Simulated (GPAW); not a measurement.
```
Angle-resolved view of monolayer T-PtSe2
1.0
     3.72400    0.00000    0.00000
    -1.86200    3.22508    0.00000
     0.00000    0.00000   17.53100
Se Pt
2 1
Direct
  0.33333 0.66667 0.57302
  0.66667 0.33333 0.42698
  0.00000 0.00000 0.50000
# method: DFT, PBEsol, PAW datasets of GPAW, plane waves, scalar-relativistic
# program: GPAW 26.7.0
# settings of one run: cutoff 420 eV, 12×12×1 k-mesh, Fermi-Dirac occupations, smearing width 0.02 eV, gpaw pw, DOS method Gaussian, spectral half width 0.15 eV, supercell matrix ([1, 0, 0], [0, 1, 0], [0, 0, 1]), primitive lattice ([3.724, 0.0, 0.0], [-1.862, 3.225079, 0.0], [0.0, 0.0, 17.531]) Å, weights of the smooth orbitals' Fourier coefficients, renormalised
# cost: 3 runs, 4 min in all on 4 MPI ranks of Intel Xeon Platinum 8259CL at 2.50GHz (Skylake/Cascade Lake), shared host (the runs of this entry)
# notes: Spin–orbit coupling is left out, which matters for the heavy atoms here. The affinity uses the Kohn–Sham gap, which is too small, so the true affinity is lower and the true ionisation potential usually higher.
# ionisation potential: 5.74 eV
# electron affinity (Kohn–Sham): 4.39 eV
```

[Logs are printed without paths, hosts, clocks, repeated set-up lines and the standing remarks that a program may print on its own settings, such as how far it seeks lower states.]

[Hosts, paths, dates, database ids (printed as entryN), source tags and the programs' standing remarks are cut or masked in the printed files.]

[Maps of the electrostatic potential energy from the unnamed code leave out the sawtooth potential of an applied field or a dipole correction, so their vacuum need not be flat; work functions include it.]
